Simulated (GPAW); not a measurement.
# C: what the settings do to the optical spectrum

Settings are changed, step by step, from a base run on C.

Program: GPAW 26.7.0. Level of theory: DFT, PBE, plane-wave PAW (GPAW data sets), scalar-relativistic, RPA, optical limit. Results are calculated unless marked as measured.

This is a report of a sequence of runs, with most program output left out.

## Step 1: Set-up

It takes space group Fd-3m (No. 227, cubic). Conventional cell: a = 3.567 Å, b = 3.567 Å, c = 3.567 Å, α = 90.00°, β = 90.00°, γ = 90.00°. Nearest to C lie 4 C at 1.54 Å.

## Step 2: Ground state

First the ground state: is it a metal or has it a gap?

This step: DFT, PBE, plane-wave PAW (GPAW data sets), scalar-relativistic, ground state (GPAW 26.7.0).

The input, gs.py:

```python
from ase import Atoms
from ase.dft.bandgap import bandgap
from gpaw import GPAW, PW, FermiDirac

atoms = Atoms(['C', 'C'],
              cell=[[0.000000000000, 1.783370000000, 1.783370000000],
                    [1.783370000000, 0.000000000000, 1.783370000000],
                    [1.783370000000, 1.783370000000, 0.000000000000]],
              scaled_positions=[[0.750000000000, 0.750000000000, 0.750000000000],
                                [0.500000000000, 0.500000000000, 0.500000000000]],
              pbc=[True, True, True])
atoms.calc = GPAW(mode=PW(500), xc='PBE', kpts={'size': (11, 11, 11), 'gamma': True},
                  occupations=FermiDirac(0.05), maxiter=150, txt='gs.txt')
print('energy (eV)', atoms.get_potential_energy())
print('Fermi level (eV)', atoms.calc.get_fermi_level())
print('valence electrons', atoms.calc.get_number_of_electrons())
print('gap (eV)', bandgap(atoms.calc, output=None)[0])
print('direct gap (eV)', bandgap(atoms.calc, direct=True, output=None)[0])
atoms.calc.write('gs.gpw')
```

Launch:

```bash
OMP_NUM_THREADS=1 python gs.py
```

The job ended after 4.4 s (1 thread of Intel Xeon Platinum 8488C (Sapphire Rapids), shared host; peak memory 0.12 GiB).

This step gave:

```
energy                 : -18.17 eV
Fermi energy           : 13.85 eV
gap on the k-mesh      : 4.129 eV
direct gap on the mesh : 5.597 eV
electrons              : 8
```

There is a gap, 4.13 eV on this mesh (points off the mesh can give less), so no carriers' term is needed.

## Step 3: Bands for the response

At the fixed density, many empty bands are solved on the mesh of the response, since the spectrum sums over them.

This step: DFT, PBE, plane-wave PAW (GPAW data sets), scalar-relativistic, bands at fixed density (GPAW 26.7.0).

The input, nscf.py:

```python
from ase.dft.bandgap import bandgap
from gpaw import GPAW, FermiDirac

calc = GPAW('gs.gpw').fixed_density(kpts={'size': (17, 17, 17), 'gamma': True}, nbands=19, convergence={'bands': 13},
                                    occupations=FermiDirac(0.001), txt='nscf.txt')
print('gap (eV)', bandgap(calc, output=None)[0])
print('direct gap (eV)', bandgap(calc, direct=True, output=None)[0])
print('top band over the Fermi level (eV)', min(calc.get_eigenvalues(kpt=k)[12] for k in range(len(calc.get_ibz_k_points()))) - calc.get_fermi_level())
calc.write('full.gpw', mode='all')
```

Launch:

```bash
OMP_NUM_THREADS=1 python nscf.py
```

Elapsed: 11 s, on 1 thread; peak memory 0.15 GiB.

Numbers from this step:

| Property | Result |
| --- | --- |
| gap on the k-mesh | 4.132 eV |

## Step 4: Dielectric function, RPA

Local fields let the induced charge screen the field inside the cell, which as a rule lowers ε, most along directions where the density is uneven.

This step: DFT, PBE, plane-wave PAW (GPAW data sets), scalar-relativistic, RPA, optical limit (GPAW 26.7.0).

The input, df.py:

```python
from gpaw.response.df import DielectricFunction

df = DielectricFunction('full.gpw', frequencies={'type': 'nonlinear', 'domega0': 0.03, 'omega2': 8},
                        ecut=50,
                        eta=0.15,
                        nbands=13,
                        txt='df.txt')
for direction in ['x']:
    df.get_dielectric_function(xc='RPA', direction=direction, filename=f'df_{direction}.csv')
```

Launch:

```bash
OMP_NUM_THREADS=1 python df.py
```

Elapsed: 2.7 s, on 1 thread; peak memory 0.17 GiB.

Read-outs, printed or worked out from the files:

* electronic dielectric constant ε∞, mean over x, y and z (by symmetry where fewer were run): 5.777
* main peak of Im epsilon, first axis: 11.07 eV

The Im ε, E ∥ x has structure finer than the step of the table below, so its rows give means over 0.25 eV, whole bins alone (the curve runs from 0 to 14.0 eV). Peaks (eV: height): 11.103: 21.5, 11.710: 21.6, 13.599: 9.16.

Values under the direct gap are tails of Lorentzian lines. Table of Im ε, E ∥ x by photon energy; means over each step:

```tsv
photon energy (eV)	Im ε, E ∥ x
0.25	0.00324
0.50	0.00650
0.75	0.00982
1.00	0.0132
1.25	0.0168
1.50	0.0205
1.75	0.0245
2.00	0.0287
2.25	0.0333
2.50	0.0382
2.75	0.0438
3.00	0.0500
3.25	0.0570
3.50	0.0652
3.75	0.0749
4.00	0.0867
4.25	0.101
4.50	0.121
4.75	0.149
5.00	0.192
5.25	0.282
5.50	0.535
5.75	0.983
6.00	2.05
6.25	1.72
6.50	2.27
6.75	3.17
7.00	2.59
7.25	3.10
7.50	3.29
7.75	3.66
8.00	3.57
8.25	4.16
8.50	4.46
8.75	4.34
9.00	5.09
9.25	5.64
9.50	5.95
9.75	6.37
10.00	7.04
10.25	9.24
10.50	10.3
10.75	13.2
11.00	19.8
11.25	17.6
11.50	17.6
11.75	20.2
12.00	13.3
12.25	8.45
12.50	6.49
12.75	6.00
13.00	6.20
13.25	7.24
13.50	8.78
13.75	7.88
```

## Step 5: Scissors of 0.4 eV

A scissors shift moves all empty bands up rigidly, as a cheap stand-in for the quasiparticle correction.

Changes to df.py since step 4:

```diff
@@ -6,2 +6,3 @@
                         nbands=13,
+                        eshift=0.4,
                         txt='df.txt')
```

Launch:

```bash
OMP_NUM_THREADS=1 python df.py
```

Wall time 2.7 s (1 thread); peak memory 0.17 GiB.

Read-outs, printed or worked out from the files:

```
electronic dielectric constant ε∞, mean over x, y and z (by symmetry where fewer were run) : 5.611
main peak of Im epsilon, first axis                                                        : 11.47 eV
```

The Im ε has structure finer than the step of the table below, so its rows give means over 0.5 eV, whole bins alone (the curve runs from 0 to 14.0 eV). Peaks (eV: height): base run 11.10: 21.5, 11.71: 21.6, 13.60: 9.16; scissors of 0.4 eV 11.48: 21.8, 12.10: 21.6.

The runs together. The Im ε by photon energy; means over each step:

```tsv
photon energy (eV)	base run	scissors of 0.4 eV
0.5	0.00650	0.00573
1.0	0.0133	0.0117
1.5	0.0206	0.0180
2.0	0.0287	0.0250
2.5	0.0383	0.0331
3.0	0.0501	0.0428
3.5	0.0654	0.0549
4.0	0.0870	0.0709
4.5	0.122	0.0943
5.0	0.198	0.134
5.5	0.546	0.229
6.0	1.77	0.708
6.5	2.34	1.87
7.0	2.80	2.66
7.5	3.37	2.83
8.0	3.72	3.46
8.5	4.38	3.83
9.0	5.05	4.39
9.5	5.98	5.32
10.0	7.28	6.12
10.5	10.6	7.96
11.0	18.3	11.4
11.5	18.1	18.8
12.0	13.8	18.8
12.5	6.66	11.5
13.0	6.29	6.30
13.5	8.42	6.62
```

ε∞ goes from 5.78 to 5.61 and the main peak goes from 11.1 to 11.5 eV, at about the same cost with the bands' step included (this step alone took 2.7 s, against 2.7 s).

## Step 6: Scissors of 0.8 eV

The gap is opened by hand; the transitions move up and the static response falls.

Changes to df.py since step 5:

```diff
@@ -6,3 +6,3 @@
                         nbands=13,
-                        eshift=0.4,
+                        eshift=0.8,
                         txt='df.txt')
```

Launch:

```bash
OMP_NUM_THREADS=1 python df.py
```

It took 2.7 s on 1 thread; peak memory 0.17 GiB.

Read-outs, printed or worked out from the files:

| Property | Result |
| --- | --- |
| electronic dielectric constant ε∞, mean over x, y and z (by symmetry where fewer were run) | 5.458 |
| main peak of Im epsilon, first axis | 11.87 eV |

The Im ε has structure finer than the step of the table below, so its rows give means over 0.5 eV, whole bins alone (the curve runs from 0 to 14.0 eV). Peaks (eV: height): base run 11.10: 21.5, 11.71: 21.6, 13.60: 9.16; scissors of 0.8 eV 11.87: 21.9, 12.50: 21.6.

The runs together. Table of Im ε by photon energy; means over each step:

```tsv
photon energy (eV)	base run	scissors of 0.8 eV
0.5	0.00650	0.00509
1.0	0.0133	0.0103
1.5	0.0206	0.0159
2.0	0.0287	0.0220
2.5	0.0383	0.0289
3.0	0.0501	0.0370
3.5	0.0654	0.0468
4.0	0.0870	0.0594
4.5	0.122	0.0764
5.0	0.198	0.102
5.5	0.546	0.147
6.0	1.77	0.275
6.5	2.34	0.969
7.0	2.80	1.91
7.5	3.37	2.84
8.0	3.72	2.95
8.5	4.38	3.52
9.0	5.05	3.99
9.5	5.98	4.46
10.0	7.28	5.50
10.5	10.6	6.30
11.0	18.3	8.65
11.5	18.1	12.9
12.0	13.8	18.4
12.5	6.66	19.0
13.0	6.29	9.53
13.5	8.42	6.12
```

ε∞ goes from 5.78 to 5.46 and the main peak goes from 11.1 to 11.9 eV, at about the same cost with the bands' step included (this step alone took 2.7 s, against 2.7 s).

## Step 7: Scissors of 1.2 eV

Changes to df.py since step 6:

```diff
@@ -6,3 +6,3 @@
                         nbands=13,
-                        eshift=0.8,
+                        eshift=1.2,
                         txt='df.txt')
```

Launch:

```bash
OMP_NUM_THREADS=1 python df.py
```

Run time: 2.7 s. Hardware: 1 thread; peak memory 0.17 GiB.

This step gave:

```
electronic dielectric constant ε∞, mean over x, y and z (by symmetry where fewer were run) : 5.315
main peak of Im epsilon, first axis                                                        : 12.27 eV
```

The Im ε has structure finer than the step of the table below, so its rows give means over 0.5 eV, whole bins alone (the curve runs from 0 to 14.0 eV). Peaks (eV: height): base run 11.10: 21.5, 11.71: 21.6, 13.60: 9.16; scissors of 1.2 eV 12.26: 21.8, 12.92: 21.5.

The runs together. Im ε against photon energy; means over each step:

```tsv
photon energy (eV)	base run	scissors of 1.2 eV
0.5	0.00650	0.00454
1.0	0.0133	0.00921
1.5	0.0206	0.0141
2.0	0.0287	0.0195
2.5	0.0383	0.0255
3.0	0.0501	0.0324
3.5	0.0654	0.0406
4.0	0.0870	0.0507
4.5	0.122	0.0638
5.0	0.198	0.0820
5.5	0.546	0.110
6.0	1.77	0.162
6.5	2.34	0.344
7.0	2.80	1.30
7.5	3.37	1.93
8.0	3.72	2.90
8.5	4.38	3.09
9.0	5.05	3.57
9.5	5.98	4.20
10.0	7.28	4.59
10.5	10.6	5.66
11.0	18.3	6.51
11.5	18.1	9.29
12.0	13.8	15.0
12.5	6.66	17.8
13.0	6.29	18.1
13.5	8.42	8.19
```

ε∞ goes from 5.78 to 5.32 and the main peak goes from 11.1 to 12.3 eV, at about the same cost with the bands' step included (this step alone took 2.7 s, against 2.7 s).

## Step 8: Scissors of 1.6 eV

Changes to df.py since step 7:

```diff
@@ -6,3 +6,3 @@
                         nbands=13,
-                        eshift=1.2,
+                        eshift=1.6,
                         txt='df.txt')
```

Launch:

```bash
OMP_NUM_THREADS=1 python df.py
```

Elapsed: 2.7 s, on 1 thread; peak memory 0.17 GiB.

This step gave:

| Item | Value |
| --- | --- |
| electronic dielectric constant ε∞, mean over x, y and z (by symmetry where fewer were run) | 5.182 |
| main peak of Im epsilon, first axis | 12.67 eV |

The Im ε has structure finer than the step of the table below, so its rows give means over 0.25 eV, whole bins alone (the curve runs from 0 to 14.0 eV). Peaks (eV: height): base run 11.103: 21.5, 11.710: 21.6, 13.599: 9.16; scissors of 1.6 eV 12.668: 21.8, 13.339: 21.3.

The runs together. Im ε against photon energy; means over each step:

```tsv
photon energy (eV)	base run	scissors of 1.6 eV
0.25	0.00324	0.00203
0.50	0.00650	0.00407
0.75	0.00982	0.00614
1.00	0.0132	0.00825
1.25	0.0168	0.0104
1.50	0.0205	0.0126
1.75	0.0245	0.0149
2.00	0.0287	0.0174
2.25	0.0333	0.0199
2.50	0.0382	0.0226
2.75	0.0438	0.0255
3.00	0.0500	0.0285
3.25	0.0570	0.0318
3.50	0.0652	0.0354
3.75	0.0749	0.0394
4.00	0.0867	0.0438
4.25	0.101	0.0487
4.50	0.121	0.0543
4.75	0.149	0.0606
5.00	0.192	0.0680
5.25	0.282	0.0768
5.50	0.535	0.0874
5.75	0.983	0.101
6.00	2.05	0.118
6.25	1.72	0.141
6.50	2.27	0.177
6.75	3.17	0.241
7.00	2.59	0.411
7.25	3.10	0.760
7.50	3.29	1.67
7.75	3.66	1.93
8.00	3.57	1.91
8.25	4.16	2.95
8.50	4.46	2.84
8.75	4.34	2.77
9.00	5.09	3.34
9.25	5.64	3.46
9.50	5.95	3.65
9.75	6.37	3.84
10.00	7.04	4.45
10.25	9.24	4.32
10.50	10.3	4.79
10.75	13.2	5.47
11.00	19.8	5.76
11.25	17.6	6.28
11.50	17.6	6.65
11.75	20.2	8.25
12.00	13.3	10.0
12.25	8.45	11.6
12.50	6.49	17.3
12.75	6.00	19.7
13.00	6.20	16.3
13.25	7.24	20.2
13.50	8.78	16.5
13.75	7.88	10.0
```

ε∞ goes from 5.78 to 5.18 and the main peak goes from 11.1 to 12.7 eV, at about the same cost with the bands' step included (this step alone took 2.7 s, against 2.7 s).

## Step 9: Scissors of 2 eV

Changes to df.py since step 8:

```diff
@@ -6,3 +6,3 @@
                         nbands=13,
-                        eshift=1.6,
+                        eshift=2.0,
                         txt='df.txt')
```

Launch:

```bash
OMP_NUM_THREADS=1 python df.py
```

The job ended after 2.7 s (1 thread; peak memory 0.17 GiB).

Numbers from this step:

| Quantity | Value |
| --- | --- |
| electronic dielectric constant ε∞, mean over x, y and z (by symmetry where fewer were run) | 5.057 |

The Im ε has structure finer than the step of the table below, so its rows give means over 0.5 eV, whole bins alone (the curve runs from 0 to 14.0 eV). Peaks (eV: height): base run 11.10: 21.5, 11.71: 21.6, 13.60: 9.16; scissors of 2 eV 13.08: 21.7, 13.69: 21.5.

The runs together. Im ε against photon energy; means over each step:

```tsv
photon energy (eV)	base run	scissors of 2 eV
0.5	0.00650	0.00367
1.0	0.0133	0.00743
1.5	0.0206	0.0114
2.0	0.0287	0.0156
2.5	0.0383	0.0202
3.0	0.0501	0.0254
3.5	0.0654	0.0313
4.0	0.0870	0.0384
4.5	0.122	0.0470
5.0	0.198	0.0579
5.5	0.546	0.0725
6.0	1.77	0.0936
6.5	2.34	0.128
7.0	2.80	0.203
7.5	3.37	0.554
8.0	3.72	1.77
8.5	4.38	2.35
9.0	5.05	2.81
9.5	5.98	3.37
10.0	7.28	3.72
10.5	10.6	4.39
11.0	18.3	5.06
11.5	18.1	5.99
12.0	13.8	7.30
12.5	6.66	10.6
13.0	6.29	18.3
13.5	8.42	18.1
```

ε∞ goes from 5.78 to 5.06, at about the same cost with the bands' step included (this step alone took 2.7 s, against 2.7 s).

## Step 10: Runs side by side

Times include the step that made the bands; memory is that of the last step alone.

Times are for 1 thread of Intel Xeon Platinum 8488C (Sapphire Rapids), shared host. The runs compared:

```tsv
no.	run	electronic dielectric constant ε∞, mean over x, y and z (by symmetry where fewer were run)	time	memory (GiB)
1	dielectric function, RPA	5.777	14 s	0.17
2	scissors of 0.4 eV	5.611	14 s	0.17
3	scissors of 0.8 eV	5.458	14 s	0.17
4	scissors of 1.2 eV	5.315	14 s	0.17
5	scissors of 1.6 eV	5.182	14 s	0.17
6	scissors of 2 eV	5.057	14 s	0.17
```

## Step 11: Outcome

| Property | Result |
| --- | --- |
| electronic dielectric constant ε∞, mean over x, y and z (by symmetry where fewer were run) (RPA) | 5.78 |
| main peak of Im epsilon, first axis | 11.1 eV |

In words: ε∞ moves most in “scissors of 2 eV” (-12 %), “scissors of 1.6 eV” (-10 %) and “scissors of 1.2 eV” (-8 %). On the mesh the gap is 4.13 eV and the least direct gap 5.60 eV, so on this mesh the band edges lie at different points. Across the runs of step 10 the electronic dielectric constant ε∞, mean over x, y and z (by symmetry where fewer were run) runs from 5.06 (scissors of 2 eV) to 5.78 (dielectric function, RPA). Excitons and phonon-assisted transitions are missing; PBE gaps are as a rule too small, which pulls the onset down and ε∞ up. The sum runs over mesh points, so small or evenly spaced maxima can still be ripples of the mesh.

[Machine, clock and banner lines and Python warnings are left out of the logs.]

[Logs are printed without paths, hosts, clocks, repeated set-up lines and the standing remarks that a program may print on its own settings, such as how far it seeks lower states.]

[Hosts, paths, dates, database ids (printed as entryN), source tags and the programs' standing remarks are cut or masked in the printed files.]
